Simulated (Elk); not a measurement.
**Collinear magnetic orders of NaFeAs with Elk**

A self-consistent run ends on one state, which hangs on the start. Several orders of NaFeAs are started in Elk and their energies compared.

Method: PBE; all-electron APW+lo, Dirac cores, scalar-relativistic bands, in Elk 11.2.3 (patched build).

### Step 1. The starting structure

It takes space group P4/nmm (No. 129, tetragonal). Conventional cell: a = 3.877 Å, b = 3.877 Å, c = 7.322 Å, α = 90.00°, β = 90.00°, γ = 90.00°. Nearest to Na lie 5 As at 2.94 to 3.14 Å and 4 Fe at 3.26 Å. Fe has 4 As at 2.49 Å and 4 Fe at 2.74 Å and 4 Na at 3.26 Å nearest. Nearest to As lie 4 Fe at 2.49 Å and 5 Na at 2.94 to 3.14 Å. Farther neighbours are not listed.

The cell comes from a database of computed structures and need not be the stable phase.

### Step 2. Run 1 (ferro ++)

Parallel moments need no larger cell; this start tests for a ferromagnetic state only.

The last three numbers of an atom's line are a seed field in its sphere. It points against the wanted moment and shrinks by the factor reducebf each loop.

File elk.in:

```
tasks
  0

xctype
  20

rgkmax
  7.0

nempty
  8

swidth
  0.003675

reducebf
  0.5

epsengy
  1e-05

maxscl
  100

lmaxi
  3

spinpol
  .true.

sppath
  './'

avec
  7.32602923959 0.00000000000 0.00000000000
  0.00000000000 7.32602923959 0.00000000000
  0.00000000000 0.00000000000 13.83688881368

atoms
  3
  'Na.in'
  2
  0.0000000000 0.5000000000 0.3571843000   0.000000 0.000000 0.000000
  0.5000000000 0.0000000000 0.6428157000   0.000000 0.000000 0.000000
  'Fe.in'
  2
  0.0000000000 0.0000000000 0.0000000000   0.000000 0.000000 -0.140000
  0.5000000000 0.5000000000 0.0000000000   0.000000 0.000000 -0.140000
  'As.in'
  2
  0.5000000000 0.0000000000 0.2137191700   0.000000 0.000000 0.000000
  0.0000000000 0.5000000000 0.7862808300   0.000000 0.000000 0.000000

ngridk
  10 10 6
```

Started as:

```console
> OMP_NUM_THREADS=4 elk
```

Numbers of over 12 decimals in the logs are rounded to 6 here.

What it wrote:

```text
Warning(init1): few empty states an atom for a second variation :    8.000000000
 they are its basis, with spin, DFT+U, afieldc (12 by default), in Hartree-Fock and RDMFT; 30 and more for pressures
Warning(gndstate): core states of species 3 leak from the muffin-tin :   0.2204052754E-03

--- INFO.OUT ---
┌─────────────────────────┐
│ Elk code version 11.2.3 │
└─────────────────────────┘

All units are atomic (Hartree, Bohr, etc.)

┌─────────────────────────────────────────────────┐
│ Ground-state run starting from atomic densities │
└─────────────────────────────────────────────────┘

Lattice vectors :
   7.326029240       0.000000000       0.000000000
   0.000000000       7.326029240       0.000000000
   0.000000000       0.000000000       13.83688881

Reciprocal lattice vectors :
  0.8576522290       0.000000000       0.000000000
   0.000000000      0.8576522290       0.000000000
   0.000000000       0.000000000      0.4540894555

Unit cell volume      :    742.6355696
Brillouin zone volume :   0.3340133756

Muffin-tin inner radius fraction :   0.1000000000E-01

Nuclei treated as point charges

Species : 1 (Na)
 parameters loaded from : Na.in
 name : sodium
 nuclear charge    :   -11.00000000
 electronic charge :    11.00000000
 atomic mass :    41907.78703
 muffin-tin radius :    2.200000000
 number of radial points in muffin-tin :    793
 inner part over the whole radius :   0.9883648912E-02
 number on inner part of muffin-tin    :    551
 approximate nuclear radius :   0.5574345702E-04
 number of mesh points to nuclear radius :    238
 atomic positions (lattice), magnetic fields (Cartesian) :
  1 :   0.25000000  0.25000000  0.35718430    0.00000000  0.00000000  0.00000000
  2 :  -0.25000000 -0.25000000 -0.35718430    0.00000000  0.00000000  0.00000000

Species : 2 (Fe)
 parameters loaded from : Fe.in
 name : iron
 nuclear charge    :   -26.00000000
 electronic charge :    26.00000000
 atomic mass :    101799.2075
 muffin-tin radius :    2.328866903
 number of radial points in muffin-tin :    993
 inner part over the whole radius :   0.9984569686E-02
 number on inner part of muffin-tin    :    700
 approximate nuclear radius :   0.7160107270E-04
 number of mesh points to nuclear radius :    332
 atomic positions (lattice), magnetic fields (Cartesian) :
  1 :   0.25000000 -0.25000000  0.00000000    0.00000000  0.00000000 -0.14000000
  2 :  -0.25000000  0.25000000  0.00000000    0.00000000  0.00000000 -0.14000000

Species : 3 (As)
 parameters loaded from : As.in
 name : arsenic
 nuclear charge    :   -33.00000000
 electronic charge :    33.00000000
 atomic mass :    136573.7220
 muffin-tin radius :    2.328866903
 number of radial points in muffin-tin :    993
 inner part over the whole radius :   0.9949451325E-02
 number on inner part of muffin-tin    :    702
 approximate nuclear radius :   0.7712558785E-04
 number of mesh points to nuclear radius :    342
 atomic positions (lattice), magnetic fields (Cartesian) :
  1 :  -0.25000000 -0.25000000  0.21371917    0.00000000  0.00000000  0.00000000
  2 :   0.25000000  0.25000000 -0.21371917    0.00000000  0.00000000  0.00000000

Total number of atoms per unit cell :    6
Total muffin-tin volume :    300.8370955
 ratio of muffin-tin to unit cell volume :   0.4050938412

Spin treatment :
 spin-polarised
 global magnetic field (Cartesian) :    0.000000000       0.000000000       0.000000000
 collinear magnetisation in z-direction

Number of Bravais lattice symmetries :   16
Number of crystal symmetries         :   16
Crystal has inversion symmetry
Real symmetric eigensolver will be used

k-point grid :     10    10     6
k-point offset :    0.000000000       0.000000000       0.000000000
k-point set is reduced with full crystal symmetry group
Total number of k-points :       84

Muffin-tin radius times maximum |G+k| :    7.000000000
 using average radius
Maximum |G+k| for APW functions       :    3.062236097
Maximum (1/2)|G+k|²                   :    4.688644956
Maximum |G| for potential and density :    12.00000000
Constant for pseudocharge density :    7
 order of it for each species :   14  14  14
 order of it for pair densities of each species (exact exchange by exxq0 0: 14) :    9  10  10
Radial integration step length :    1

G-vector grid sizes :     28    28    54
Number of G-vectors :    21621

Maximum angular momentum used for
 APW functions            :    8
 outer part of muffin-tin :    6
 inner part of muffin-tin :    3

Total nuclear charge    :   -140.0000000
Total core charge       :    60.00000000
Total valence charge    :    80.00000000
Total excess charge     :    0.000000000
Total electronic charge :    140.0000000

Effective Wigner radius, rₛ :    1.081898123

Number of empty states         :     48
Total number of valence states :    178
Total number of core states    :     60

Third-order local-orbitals added for an l without core states : T
Total number of local-orbitals :    108

Exchange-correlation functional :     20     0     0
 Perdew-Burke-Ernzerhof, Phys. Rev. Lett. 77, 3865 (1996)
 gradient requirement :    1
 generalised gradient approximation (GGA)

Smearing type :    3
 Fermi-Dirac
Smearing width :   0.3675000000E-02
Effective electronic temperature (K) :    1160.473216

Mixing type :    3
 Broyden mixing, J. Phys. A: Math. Gen. 17, L317 (1984)

Kohn-Sham potential initialised from atomic data

┌──────────────────────────────┐
│ Self-consistent loop started │
└──────────────────────────────┘

┌─────────────────┐
│ Loop number : 1 │
└─────────────────┘

Energies :
 Fermi                       :     0.63641281584807E-01
 sum of occupied eigenvalues :     -4270.3713164308
 electron kinetic            :      7533.4640182840
 core electron kinetic       :      6785.7408183668
 Coulomb                     :     -14618.054346226
 Coulomb potential           :     -11368.459102739
 nuclear-nuclear             :     -853.08966517407
 electron-nuclear            :     -16185.911176028
 Hartree                     :      2420.9464949770
 Madelung                    :     -8933.8247948559
 xc potential                :     -435.16731075565
 xc effective B-field        :    -0.162118
 external B-field            :      0.000000
 exchange                    :     -302.71205642623
 correlation                 :     -6.453461
 electron entropic           :    -0.71896084163415E-02
 total energy                :     -7393.7630346989
 (external B-field energy excluded from total)

Density of states at Fermi energy :    162.5756834
 (states/Hartree/unit cell)

Estimated indirect band gap :   0.1031409452E-03
 from k-point 68 to k-point 26
Estimated direct band gap   :   0.2255643369E-02
 at k-point 70

Charges :
[...]
sum of occupied eigenvalues :     -4270.0619408123
 electron kinetic            :      7536.7371434084
 core electron kinetic       :      6787.7795671528
 Coulomb                     :     -14617.347229059
 Coulomb potential           :     -11370.323569802
 nuclear-nuclear             :     -853.08966517407
 electron-nuclear            :     -16182.611436598
 Hartree                     :      2418.3538727130
 Madelung                    :     -8932.1854441578
 xc potential                :     -436.25505296363
 xc effective B-field        :    -0.171330
 external B-field            :      0.000000
 exchange                    :     -302.61224891890
 correlation                 :     -6.451559
 electron entropic           :    -0.69859377487665E-02
 total energy                :     -7389.6808790673
 (external B-field energy excluded from total)

Density of states at Fermi energy :    157.3568664
 (states/Hartree/unit cell)

Estimated indirect band gap :   0.5688797754E-04
 from k-point 53 to k-point 24
Estimated direct band gap   :   0.1378042971E-02
 at k-point 70

Charges :
 core                        :    60.00000000
 valence                     :    80.00000000
 interstitial                :    6.910040288
 muffin-tins (core leakage)
  species : 1 (Na)
   atom 1                    :    10.02970559     ( -0.9715865579E-07)
   atom 2                    :    10.02970559     ( -0.9715865579E-07)
  species : 2 (Fe)
   atom 1                    :    25.30499978     ( -0.2240766523E-06)
   atom 2                    :    25.30499978     ( -0.2240766523E-06)
  species : 3 (As)
   atom 1                    :    31.21027449     (  0.2249643432E-03)
   atom 2                    :    31.21027449     (  0.2249643432E-03)
 total in muffin-tins        :    133.0899597
 total calculated charge     :    139.9992140
 total charge                :    140.0000000
 error                       :   0.7860290015E-03

Moments :
 interstitial                :  -0.1920039377E-01
 muffin-tins
  species : 1 (Na)
   atom 1                    :   0.3122586977E-03
   atom 2                    :   0.3122586977E-03
  species : 2 (Fe)
   atom 1                    :    2.087982021
   atom 2                    :    2.087982021
  species : 3 (As)
   atom 1                    :  -0.6940117355E-01
   atom 2                    :  -0.6940117355E-01
 total in muffin-tins        :    4.037786213
 total moment                :    4.018585819

RMS change in Kohn-Sham potential (target) :    3.932069819     (  0.1000000000E-05)
Absolute change in total energy (target)   :    4.082155632     (  0.1000000000E-04)

[... loops 3 to 21 left out ...]

┌──────────────────┐
│ Loop number : 22 │
└──────────────────┘

Energies :
 Fermi                       :     0.180801
 sum of occupied eigenvalues :     -4257.1453473406
 electron kinetic            :      7528.8855317115
 core electron kinetic       :      6785.4954715884
 Coulomb                     :     -14613.163398252
 Coulomb potential           :     -11385.418072306
 nuclear-nuclear             :     -853.08966517407
 electron-nuclear            :     -16158.953535240
 Hartree                     :      2398.8798021620
 Madelung                    :     -8920.4543620996
 xc potential                :     -400.41552771321
 xc effective B-field        :    -0.197278
 external B-field            :      0.000000
 exchange                    :     -301.98842010405
 correlation                 :     -6.440462
 electron entropic           :    -0.53089498832962E-02
 total energy                :     -7392.7120574994
 (external B-field energy excluded from total)

Density of states at Fermi energy :    119.7599411
 (states/Hartree/unit cell)

Estimated indirect band gap :   0.5835480439E-03
 from k-point 4 to k-point 34
Estimated direct band gap   :   0.1253481075E-02
 at k-point 68

Charges :
 core                        :    60.00000000
 valence                     :    80.00000000
 interstitial                :    7.465421823
 muffin-tins (core leakage)
  species : 1 (Na)
   atom 1                    :    10.07947052     ( -0.9715865312E-07)
   atom 2                    :    10.07947052     ( -0.9715865312E-07)
  species : 2 (Fe)
   atom 1                    :    24.82293111     ( -0.2240765191E-06)
   atom 2                    :    24.82293111     ( -0.2240765191E-06)
  species : 3 (As)
   atom 1                    :    31.36488746     (  0.2204052585E-03)
   atom 2                    :    31.36488746     (  0.2204052585E-03)
 total in muffin-tins        :    132.5345782
 total calculated charge     :    139.9992220
 total charge                :    140.0000000
 error                       :   0.7779741108E-03

Moments :
 interstitial                :   0.9320942900E-01
 muffin-tins
  species : 1 (Na)
   atom 1                    :   0.4922173547E-02
   atom 2                    :   0.4922173547E-02
  species : 2 (Fe)
   atom 1                    :    2.194518591
   atom 2                    :    2.194518591
  species : 3 (As)
   atom 1                    :  -0.7368342308E-01
   atom 2                    :  -0.7368342308E-01
 total in muffin-tins        :    4.251514682
 total moment                :    4.344724111

RMS change in Kohn-Sham potential (target) :   0.3460174110E-06 (  0.1000000000E-05)
Absolute change in total energy (target)   :   0.1406012416E-05 (  0.1000000000E-04)

Convergence targets achieved

┌──────────────────┐
│ Loop number : 23 │
└──────────────────┘

Energies :
 Fermi                       :     0.180801
 sum of occupied eigenvalues :     -4257.1453489059
 electron kinetic            :      7528.8855470303
 core electron kinetic       :      6785.4954744892
 Coulomb                     :     -14613.163409797
 Coulomb potential           :     -11385.418071126
 nuclear-nuclear             :     -853.08966517407
 electron-nuclear            :     -16158.953559361
 Hartree                     :      2398.8798147381
 Madelung                    :     -8920.4543742338
 xc potential                :     -400.41554510531
 xc effective B-field        :    -0.197279
 external B-field            :      0.000000
 exchange                    :     -301.98842159951
 correlation                 :     -6.440462
 electron entropic           :    -0.53089544687140E-02
 total energy                :     -7392.7120551678
 (external B-field energy excluded from total)

Density of states at Fermi energy :    119.7599154
 (states/Hartree/unit cell)

Estimated indirect band gap :   0.5834755461E-03
 from k-point 4 to k-point 34
Estimated direct band gap   :   0.1254129360E-02
 at k-point 68

Charges :
 core                        :    60.00000000
 valence                     :    80.00000000
 interstitial                :    7.465421871
 muffin-tins (core leakage)
  species : 1 (Na)
   atom 1                    :    10.07947054     ( -0.9715865446E-07)
   atom 2                    :    10.07947054     ( -0.9715865446E-07)
  species : 2 (Fe)
   atom 1                    :    24.82293111     ( -0.2240767092E-06)
   atom 2                    :    24.82293111     ( -0.2240767092E-06)
  species : 3 (As)
   atom 1                    :    31.36488741     (  0.2204052754E-03)
   atom 2                    :    31.36488741     (  0.2204052754E-03)
 total in muffin-tins        :    132.5345781
 total calculated charge     :    139.9992220
 total charge                :    140.0000000
 error                       :   0.7779728670E-03

Moments :
 interstitial                :   0.9321211431E-01
 muffin-tins
  species : 1 (Na)
   atom 1                    :   0.4922199562E-02
   atom 2                    :   0.4922199562E-02
  species : 2 (Fe)
   atom 1                    :    2.194527122
   atom 2                    :    2.194527122
  species : 3 (As)
   atom 1                    :  -0.7368277275E-01
   atom 2                    :  -0.7368277275E-01
 total in muffin-tins        :    4.251533097
 total moment                :    4.344745212

┌──────────────────────────────┐
│ Self-consistent loop stopped │
└──────────────────────────────┘

Warning : core states of species 3 leak from the muffin-tin :   0.2204052754E-03

Wrote STATE.OUT
```

It took 13 min on 4 threads of Arm Neoverse V1, shared host; peak memory 0.58 GiB; 52 min of CPU time.

Spin moment in the muffin-tin sphere by atom:

| atom | spin moment in the muffin-tin sphere (μB) |
| --- | --- |
| Na1 | 0.00 |
| Na2 | 0.00 |
| Fe3 | 2.19 |
| Fe4 | 2.19 |
| As5 | -0.07 |
| As6 | -0.07 |

Read from the output:

* density of states at the Fermi level: 4.401 states/eV/cell
* moment between the spheres: 0.09321 μB
* magnetization: 4.345 μB
* final state: ferromagnetic

After 23 cycles the largest moment stands at 2.19 μB.

(Part 1 of 2 ends here.)

[Logs and program files are shortened in this print: banners, set-up blocks, solver, clock and traceback lines can be left out without a mark of their own.]

[Logs are printed without paths, hosts, clocks, repeated set-up lines and the standing remarks that a program may print on its own settings, such as how far it seeks lower states.]

[Hosts, paths, dates, database ids (printed as entryN), source tags and the programs' standing remarks are cut or masked in the printed files.]

[Where a cell is said to come from a database of computed structures, the database is the Materials Project.]
